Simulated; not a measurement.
**A frame of liquid (Cs,Rb)F from 1500 K (78 atoms): where an added charge goes**

Does an extra electron or hole in a frame of liquid (Cs,Rb)F from 1500 K (78 atoms) stay spread out, or do the atoms trap it?

Main program and level: unnamed code; Kohn-Sham DFT, PBEsol, PAW (set soft_2), plane waves.

## Step 1: Starting point

The cell holds 78 atoms: 20 Cs, 19 Rb and 39 F. Cell: a = 14.289 Å, b = 14.289 Å, c = 14.289 Å, α = 90.0°, β = 90.0°, γ = 90.0°. 78 atoms (20 Cs, 19 Rb, 39 F) placed at random at 3.13 g/cm³, melted at 1600 K for 10 ps at fixed volume with the Lennard-Jones and Coulomb ion parameters for SPC/E (Joung and Cheatham, J. Phys. Chem. B 112, 9020 (2008)), full charges. Snapshot at the end of a hold of 15 ps at 1500 K and zero pressure.

What the set-up can't give: The network of bonds at the start is that of the classical potential that made the cell, and needn't be the one that DFT or experiment would give. The ion parameters were fitted for water, not for melts, so the density of this cell may lie well off the real melt's. Sampling is at Γ alone, for a cell whose shortest periodic width is 14 Å. Spin–orbit coupling is left out, which matters for the levels of the heavy elements. The liquid is relaxed first, so the results are those of a frozen frame at zero temperature.

## Step 2: Single point at the start

The forces at the start show how far the geometry lies from a minimum of this functional.

The input, input.yaml:

```yaml
crystal:
  lattice:
    - [14.2889, 0.0, 0.0]
    - [0.0, 14.2889, 0.0]
    - [0.0, 0.0, 14.2889]
  atoms:
    - { symbol: Cs, position: [0.40455, 0.22481, 0.32464] }
    - { symbol: Cs, position: [0.47426, 0.14291, 0.5303] }
    - { symbol: Cs, position: [0.55279, 0.91268, 0.1484] }
    - { symbol: Cs, position: [0.87515, 0.01361, 0.59786] }
    - { symbol: Cs, position: [0.31457, 0.76722, 0.0318] }
    - { symbol: Cs, position: [0.2248, 0.44576, 0.18379] }
    - { symbol: Cs, position: [0.02444, 0.63533, 0.06631] }
    - { symbol: Cs, position: [0.91444, 0.12234, 0.86962] }
    - { symbol: Cs, position: [0.0855, 0.89126, 0.5055] }
    - { symbol: Cs, position: [0.43986, 0.50709, 0.97648] }
    - { symbol: Cs, position: [0.13957, 0.92945, 0.87823] }
    - { symbol: Cs, position: [0.43532, 0.39078, 0.64999] }
    - { symbol: Cs, position: [0.78336, 0.81761, 0.39852] }
    - { symbol: Cs, position: [0.99824, 0.74182, 0.83489] }
    - { symbol: Cs, position: [0.94043, 0.44984, 0.80085] }
    - { symbol: Cs, position: [0.10394, 0.30148, 0.56393] }
    - { symbol: Cs, position: [0.26666, 0.41886, 0.82396] }
    - { symbol: Cs, position: [0.85613, 0.82558, 0.05744] }
    - { symbol: Cs, position: [0.09528, 0.25241, 0.00465] }
    - { symbol: Cs, position: [0.8243, 0.70522, 0.58044] }
    - { symbol: Rb, position: [0.67237, 0.65388, 0.21763] }
    - { symbol: Rb, position: [0.91481, 0.60466, 0.34074] }
    - { symbol: Rb, position: [0.31776, 0.81232, 0.29814] }
    - { symbol: Rb, position: [0.82973, 0.45092, 0.06706] }
    - { symbol: Rb, position: [0.42406, 0.1426, 0.05541] }
    - { symbol: Rb, position: [0.51738, 0.74991, 0.49687] }
    - { symbol: Rb, position: [0.33387, 0.54248, 0.42735] }
    - { symbol: Rb, position: [0.69751, 0.19005, 0.13712] }
    - { symbol: Rb, position: [0.60386, 0.56096, 0.71729] }
    - { symbol: Rb, position: [0.16401, 0.95824, 0.14851] }
    - { symbol: Rb, position: [0.69482, 0.71181, 0.89143] }
    - { symbol: Rb, position: [0.65666, 0.277, 0.85599] }
    - { symbol: Rb, position: [0.36294, 0.86304, 0.71728] }
    - { symbol: Rb, position: [0.63363, 0.92471, 0.82016] }
    - { symbol: Rb, position: [0.15578, 0.12941, 0.382] }
    - { symbol: Rb, position: [0.14448, 0.65206, 0.55282] }
    - { symbol: Rb, position: [0.6513, 0.44856, 0.38745] }
    - { symbol: Rb, position: [0.69896, 0.21202, 0.55908] }
    - { symbol: Rb, position: [0.4513, 0.12366, 0.82762] }
    - { symbol: F, position: [0.17037, 0.93156, 0.3366] }
    - { symbol: F, position: [0.41767, 0.97651, 0.56746] }
    - { symbol: F, position: [0.29919, 0.26445, 0.52476] }
    - { symbol: F, position: [0.67489, 0.62701, 0.413] }
    - { symbol: F, position: [0.86616, 0.60744, 0.98279] }
    - { symbol: F, position: [0.23005, 0.23884, 0.2289] }
    - { symbol: F, position: [0.08306, 0.07411, 0.96557] }
    - { symbol: F, position: [0.98803, 0.63021, 0.6691] }
    - { symbol: F, position: [0.23997, 0.60418, 0.86418] }
    - { symbol: F, position: [0.27988, 0.32886, 0.00281] }
    - { symbol: F, position: [0.9877, 0.10061, 0.4564] }
    - { symbol: F, position: [0.53444, 0.74389, 0.80633] }
    - { symbol: F, position: [0.58563, 0.13687, 0.6833] }
    - { symbol: F, position: [0.528, 0.11647, 0.20862] }
    - { symbol: F, position: [0.806, 0.90455, 0.90192] }
    - { symbol: F, position: [0.58931, 0.82263, 0.32164] }
    - { symbol: F, position: [0.04562, 0.88411, 0.70618] }
    - { symbol: F, position: [0.86356, 0.31089, 0.92602] }
    - { symbol: F, position: [0.24458, 0.67108, 0.1622] }
    - { symbol: F, position: [0.60977, 0.41241, 0.60946] }
    - { symbol: F, position: [0.57945, 0.24882, 0.41225] }
    - { symbol: F, position: [0.97557, 0.73568, 0.46725] }
    - { symbol: F, position: [0.29626, 0.74101, 0.50206] }
    - { symbol: F, position: [0.10563, 0.48484, 0.46331] }
    - { symbol: F, position: [0.63267, 0.46732, 0.90816] }
    - { symbol: F, position: [0.44372, 0.32794, 0.83874] }
    - { symbol: F, position: [0.84849, 0.75182, 0.2379] }
    - { symbol: F, position: [0.78076, 0.47923, 0.24847] }
    - { symbol: F, position: [0.03979, 0.42014, 0.09224] }
    - { symbol: F, position: [0.58583, 0.14846, 0.96339] }
    - { symbol: F, position: [0.4548, 0.57763, 0.58154] }
    - { symbol: F, position: [0.65229, 0.76933, 0.04949] }
    - { symbol: F, position: [0.08613, 0.82575, 0.04085] }
    - { symbol: F, position: [0.34149, 0.95354, 0.88611] }
    - { symbol: F, position: [0.8308, 0.16859, 0.68214] }
    - { symbol: F, position: [0.08375, 0.32858, 0.77651] }
    - { symbol: F, position: [0.4196, 0.46701, 0.27692] }
    - { symbol: F, position: [0.73839, 0.87376, 0.62501] }
    - { symbol: F, position: [0.35991, 0.93827, 0.15993] }
kpoints:
  mp_grid: { grid: [1, 1, 1] }
hamiltonian:
  xc: pbesol
scf:
  occupations: { method: fermi_dirac, width: 0.129 }
output:
  forces: true
```

The run is started by

```sh
dft run input.yaml --threads 4 --pin off --max-ram 15872MiB --backend cpu --events-out ev --progress --plain --runs-dir out
```

Numbers of over 12 decimals in the logs are rounded to 6 here.

Output:

```text
band count auto-derived: 398 (N_el = 624.0; filled up to band 312; 390 by the electrons, moments and atoms)
[...]
Pseudopotentials: kind: paw
Pseudopotential: Cs, paw, valence charge 9, recommended cutoff 420 eV (normal), Cs.paw
Pseudopotential: Rb, paw, valence charge 9, recommended cutoff 420 eV (normal), Rb.paw
Pseudopotential: F, paw, valence charge 7, recommended cutoff 420 eV (normal), F.paw
[... 3 lines on functional and potentials left out ...]
Crystal: 78 atoms, lattice volume = 2917.403 Å³
Basis set: ecut = 420 eV, 57243 PW (Γ), exchange–correlation on 192×192×192 points (8 copies of the dense FFT grid, shifted against one another)
Bands: 398, of which v1, the nominal top of the filled ones, is band 312 counted from 1 (311 counted from 0)
Symmetry: 1 space group operations
Space group: P1 (ITA 1), of the structure as read, at distance tolerance 1.4e-4 Å
k-points: 1
[... 10 lines on functional and potentials left out ...]
Initial density: superposition of atomic densities (neutral atoms: chi_scale 0, normalization atom), corrected by the library's trained network
Initial wavefunctions: pseudopotential atomic-orbital guess
[...]
SCF iter   1: F=—  HF=-204133.082736 eV  |F-HF|=—  |Δ(HF+E_count)|=         —  Δρ=7.37e-3  dr2=1.16e0  ethr=1.77e-3  ⟨swp⟩=12.0  Hψ=2402  notcnv=0  defer=4
preconditioner: auto → Resta (q_TF=auto, 2.110 Å⁻¹)  ε∞=3.0  [insulator: Δε(μ)=2.936 eV  Ē_g=10.400 eV  σ=0.129 eV  W_gap=1.00  n_scr=460 (ndim 8)  ℏωp=14.9 eV  f_vac=0.313  D(μ)=0.00/eV (n_scr^D=0)  ε∞_Penn≈3.0]
[...]
SCF iter  10: F=—  HF=-204132.820603 eV  |F-HF|=—  |Δ(HF+E_count)|=   1.89e-7  Δρ=2.51e-6  dr2=1.32e-7  ethr=1.60e-11  ⟨swp⟩=4.0  Hψ=1312  notcnv=0
SCF iter  11: F=-204132.820603 eV  HF=-204132.820603 eV  |F-HF|=5.03e-9  |Δ(HF+E_count)|=   1.96e-8  Δρ=4.56e-7  dr2=7.77e-9  ethr=1.60e-11  ⟨swp⟩=4.0  Hψ=1099  notcnv=0
SCF 1 converged in 11 iterations: F = -204132.820603 eV  dr2 = 7.77e-9
[...]
SCF converged after 11 iterations
Free energy (F): -204132.820603 eV
Harris-Foulkes:  -204132.820603 eV  (|F-HF|=5.03e-9)
Internal energy: -204132.820504 eV  (E = F + TS)
E sigma→0 (E₀):  -204132.820554 eV
Entropy (-TS):   -0.000100 eV (-0.001 meV/atom)
Fermi energy:    2.380130 eV
--- Per-component energies (eV) ---
[...]
Σ components = -204132.820603   (vs F -204132.820603, Δ=0.00e0)
--- Forces (eV/Å), atoms counted from 1 ---
  atom   1  Cs    -0.16752895     0.57579713    -0.64403349
  atom   2  Cs    -0.41090978    -0.35612776     0.58652416
  atom   3  Cs    -0.11135573     0.17483144     0.41869926
  atom   4  Cs     0.15665820    -0.03771896     0.07640603
[...]
atom  78  F     -0.23979136    -0.37387072    -0.21573316
  max |Σ_I F_I| component: 1.20e-5 eV/Å
```

Run time: 36 s. Hardware: 4 threads of Arm Neoverse V1, shared host; peak memory 3.3 GiB.

In the SCF lines HF is the Harris–Foulkes energy and dr2 the Hartree energy of the density residual, in eV; the loop may stop once dr2 is under the threshold and the program's other checks hold. Hψ counts applications of the Hamiltonian.

The r.m.s. force at the start is 0.34 eV/Å.

## Step 3: Relaxation

With the cell held, the atoms are moved downhill towards a nearby minimum.

The input, input.yaml:

```yaml
crystal:
  lattice:
    - [14.2889, 0.0, 0.0]
    - [0.0, 14.2889, 0.0]
    - [0.0, 0.0, 14.2889]
  atoms:
    [... the 78 atom lines of step 2 ...]
kpoints:
  mp_grid: { grid: [1, 1, 1] }
hamiltonian:
  xc: pbesol
scf:
  occupations: { method: fermi_dirac, width: 0.129 }
output:
  forces: true
relax:
  f_tol: 0.06
  max_steps: 150
```

Output:

```text
[...]
Crystal: 78 atoms, lattice volume = 2917.403 Å³
Basis set: ecut = 420 eV, 57243 PW (Γ), exchange–correlation on 192×192×192 points (8 copies of the dense FFT grid, shifted against one another)
Bands: 398, of which v1, the nominal top of the filled ones, is band 312 counted from 1 (311 counted from 0)
Symmetry: 1 space group operations
[...]
k-points: 1
[...]
SCF iter   1: F=—  HF=-204133.082736 eV  |F-HF|=—  |Δ(HF+E_count)|=         —  Δρ=7.37e-3  dr2=1.16e0  ethr=1.77e-3  ⟨swp⟩=12.0  Hψ=2402  notcnv=0  defer=4
[...]
SCF iter   7: F=-204132.820594 eV  HF=-204132.820603 eV  |F-HF|=8.63e-6  |Δ(HF+E_count)|=   4.28e-5  Δρ=2.63e-5  dr2=1.55e-5  ethr=9.21e-9  ⟨swp⟩=4.0  Hψ=1027  notcnv=0
SCF 1 converged in 7 iterations: F = -204132.820594 eV  dr2 = 1.55e-5
[...]
relax step   1: F+E_penalty+E_count = -204132.82059447 eV  Δ(F+E_penalty+E_count) = +0.000e0 eV  max|allowed force component| = 1.390e0 eV/Å  Δτ_max = 0.0000 Å  (7 SCF iters, dr2 threshold 9.00e-5 eV, accepted)
[...]
relax step   2: F+E_penalty+E_count = -204135.18006568 eV  Δ(F+E_penalty+E_count) = -2.359e0 eV  max|allowed force component| = 6.631e-1 eV/Å  Δτ_max = 0.1950 Å  (7 SCF iters, dr2 threshold 1.00e-4 eV, accepted)
[...]
relax step   3: F+E_penalty+E_count = -204137.39995871 eV  Δ(F+E_penalty+E_count) = -2.220e0 eV  max|allowed force component| = 4.173e-1 eV/Å  Δτ_max = 0.1952 Å  (7 SCF iters, dr2 threshold 2.75e-5 eV, accepted)
relax step   4: F+E_penalty+E_count = -204138.62043398 eV  Δ(F+E_penalty+E_count) = -1.220e0 eV  max|allowed force component| = 3.773e-1 eV/Å  Δτ_max = 0.1923 Å  (7 SCF iters, dr2 threshold 3.96e-5 eV, accepted)
relax step   5: F+E_penalty+E_count = -204139.53180572 eV  Δ(F+E_penalty+E_count) = -9.114e-1 eV  max|allowed force component| = 3.025e-1 eV/Å  Δτ_max = 0.1953 Å  (7 SCF iters, dr2 threshold 5.64e-5 eV, accepted)
relax step   6: F+E_penalty+E_count = -204140.29090037 eV  Δ(F+E_penalty+E_count) = -7.591e-1 eV  max|allowed force component| = 1.830e-1 eV/Å  Δτ_max = 0.1924 Å  (7 SCF iters, dr2 threshold 5.88e-5 eV, accepted)
relax step   7: F+E_penalty+E_count = -204141.03710584 eV  Δ(F+E_penalty+E_count) = -7.462e-1 eV  max|allowed force component| = 2.014e-1 eV/Å  Δτ_max = 0.1951 Å  (7 SCF iters, dr2 threshold 1.23e-5 eV, accepted)
relax step   8: F+E_penalty+E_count = -204141.64057723 eV  Δ(F+E_penalty+E_count) = -6.035e-1 eV  max|allowed force component| = 2.024e-1 eV/Å  Δτ_max = 0.2000 Å  (7 SCF iters, dr2 threshold 1.49e-5 eV, accepted)
relax step   9: F+E_penalty+E_count = -204142.17058739 eV  Δ(F+E_penalty+E_count) = -5.300e-1 eV  max|allowed force component| = 1.299e-1 eV/Å  Δτ_max = 0.1949 Å  (7 SCF iters, dr2 threshold 4.10e-5 eV, accepted)
relax step  10: F+E_penalty+E_count = -204142.54412220 eV  Δ(F+E_penalty+E_count) = -3.735e-1 eV  max|allowed force component| = 1.672e-1 eV/Å  Δτ_max = 0.1949 Å  (8 SCF iters, dr2 threshold 6.96e-6 eV, accepted)
relax step  11: F+E_penalty+E_count = -204142.83020975 eV  Δ(F+E_penalty+E_count) = -2.861e-1 eV  max|allowed force component| = 1.176e-1 eV/Å  Δτ_max = 0.1953 Å  (7 SCF iters, dr2 threshold 1.15e-5 eV, accepted)
relax step  12: F+E_penalty+E_count = -204143.07819965 eV  Δ(F+E_penalty+E_count) = -2.480e-1 eV  max|allowed force component| = 1.149e-1 eV/Å  Δτ_max = 0.1943 Å  (7 SCF iters, dr2 threshold 6.84e-6 eV, accepted)
relax step  13: F+E_penalty+E_count = -204143.27207997 eV  Δ(F+E_penalty+E_count) = -1.939e-1 eV  max|allowed force component| = 1.067e-1 eV/Å  Δτ_max = 0.1911 Å  (7 SCF iters, dr2 threshold 6.53e-6 eV, accepted)
relax step  14: F+E_penalty+E_count = -204143.44322625 eV  Δ(F+E_penalty+E_count) = -1.711e-1 eV  max|allowed force component| = 1.244e-1 eV/Å  Δτ_max = 0.1958 Å  (7 SCF iters, dr2 threshold 9.83e-6 eV, accepted)
relax step  15: F+E_penalty+E_count = -204143.56621226 eV  Δ(F+E_penalty+E_count) = -1.230e-1 eV  max|allowed force component| = 6.404e-2 eV/Å  Δτ_max = 0.1943 Å  (7 SCF iters, dr2 threshold 1.34e-5 eV, accepted)
relax step  16: F+E_penalty+E_count = -204143.67945649 eV  Δ(F+E_penalty+E_count) = -1.132e-1 eV  max|allowed force component| = 4.711e-2 eV/Å  Δτ_max = 0.2000 Å  (9 SCF iters, accepted)
relax step  17: F+E_penalty+E_count = -204143.74947385 eV  Δ(F+E_penalty+E_count) = -7.002e-2 eV  max|allowed force component| = 6.091e-2 eV/Å  Δτ_max = 0.1974 Å  (9 SCF iters, accepted)
relax step  18: F+E_penalty+E_count = -204143.78359364 eV  Δ(F+E_penalty+E_count) = -3.412e-2 eV  max|allowed force component| = 1.521e-1 eV/Å  Δτ_max = 0.1948 Å  (8 SCF iters, accepted)
relax step  19: F+E_penalty+E_count = -204143.82481760 eV  Δ(F+E_penalty+E_count) = -4.122e-2 eV  max|allowed force component| = 8.068e-2 eV/Å  Δτ_max = 0.1110 Å  (6 SCF iters, dr2 threshold 2.31e-5 eV, accepted)
relax step  20: F+E_penalty+E_count = -204143.86121867 eV  Δ(F+E_penalty+E_count) = -3.640e-2 eV  max|allowed force component| = 6.271e-2 eV/Å  Δτ_max = 0.1364 Å  (8 SCF iters, accepted)
relax step  21: F+E_penalty+E_count = -204143.88418952 eV  Δ(F+E_penalty+E_count) = -2.297e-2 eV  max|allowed force component| = 5.368e-2 eV/Å  Δτ_max = 0.1275 Å  (8 SCF iters, accepted)
relax step  22: F+E_penalty+E_count = -204143.90738918 eV  Δ(F+E_penalty+E_count) = -2.320e-2 eV  max|allowed force component| = 5.109e-2 eV/Å  Δτ_max = 0.1207 Å  (8 SCF iters, accepted)
relax step  23: F+E_penalty+E_count = -204143.94740780 eV  Δ(F+E_penalty+E_count) = -4.002e-2 eV  max|allowed force component| = 7.538e-2 eV/Å  Δτ_max = 0.1946 Å  (8 SCF iters, accepted)
relax step  24: F+E_penalty+E_count = -204143.99370885 eV  Δ(F+E_penalty+E_count) = -4.630e-2 eV  max|allowed force component| = 8.152e-2 eV/Å  Δτ_max = 0.1941 Å  (7 SCF iters, dr2 threshold 5.15e-6 eV, accepted)
relax step  25: F+E_penalty+E_count = -204144.03172391 eV  Δ(F+E_penalty+E_count) = -3.802e-2 eV  max|allowed force component| = 5.979e-2 eV/Å  Δτ_max = 0.1930 Å  (6 SCF iters, dr2 threshold 6.65e-6 eV, accepted)
[...]
relax step  26: F+E_penalty+E_count = -204144.03172650 eV  Δ(F+E_penalty+E_count) = -2.594e-6 eV  max|allowed force component| = 5.986e-2 eV/Å  Δτ_max = 0.0000 Å  (4 SCF iters, accepted)
SCF converged after 4 iterations
Free energy (F): -204144.031727 eV
[...]
Internal energy: -204144.031724 eV  (E = F + TS)
E sigma→0 (E₀):  -204144.031725 eV
Entropy (-TS):   -0.000003 eV (-0.000 meV/atom)
Fermi energy:    2.255414 eV
[...]
--- Forces (eV/Å), atoms counted from 1 ---
  atom   1  Cs     0.02109495    -0.00085345     0.00840507
  atom   2  Cs     0.00528677     0.00026863     0.00439889
  atom   3  Cs     0.00463971    -0.00856242     0.00267810
  atom   4  Cs    -0.00615952    -0.00127304     0.01009826
  atom   5  Cs     0.01103864    -0.00050550    -0.00087869
  atom   6  Cs     0.00753579    -0.00130663    -0.01894763
  atom   7  Cs     0.00529325     0.00532976     0.00170099
  atom   8  Cs     0.00848260    -0.00094671     0.00949143
  atom   9  Cs     0.00104712     0.01137256     0.01403429
  atom  10  Cs    -0.00861044    -0.01039042     0.00964010
  atom  11  Cs    -0.00720613    -0.00631359     0.00942445
  atom  12  Cs    -0.00380616    -0.00919240    -0.00809443
  atom  13  Cs    -0.00550524     0.01340345     0.00699186
  atom  14  Cs    -0.01976924    -0.00607434     0.00642926
[...]
atom  77  F      0.00670258    -0.00024036    -0.00172325
  atom  78  F     -0.00008526     0.00125745     0.00781847
  max |Σ_I F_I| component: 1.10e-5 eV/Å
--- Relaxed structure (26 steps of the walk, 26 accepted, 0 SCFs on fresh bases) ---
  F+E_penalty+E_count = -204144.03172650 eV   max|allowed force component| = 5.986e-2 eV/Å
  atoms:
    - { symbol: Cs, position: [0.439258, 0.248295, 0.311550] }
    - { symbol: Cs, position: [0.494042, 0.101930, 0.539756] }
    - { symbol: Cs, position: [0.542188, 0.914419, 0.178934] }
    - { symbol: Cs, position: [0.930683, 0.022639, 0.610770] }
[...]
- { symbol: F, position: [0.353493, 0.909594, 0.129192] }
```

The job ended after 10 min (4 threads; peak memory 3.3 GiB; 40 min of CPU time).

The relaxation converged after 26 steps, 11.2 eV below its start, with a largest force component of 0.060 eV/Å.

(Part 1 of 4 ends here.)

[Logs are printed without paths, hosts, clocks, repeated set-up lines and the standing remarks that a program may print on its own settings, such as how far it seeks lower states.]

[Hosts, paths, dates, database ids (printed as entryN), source tags and the programs' standing remarks are cut or masked in the printed files.]
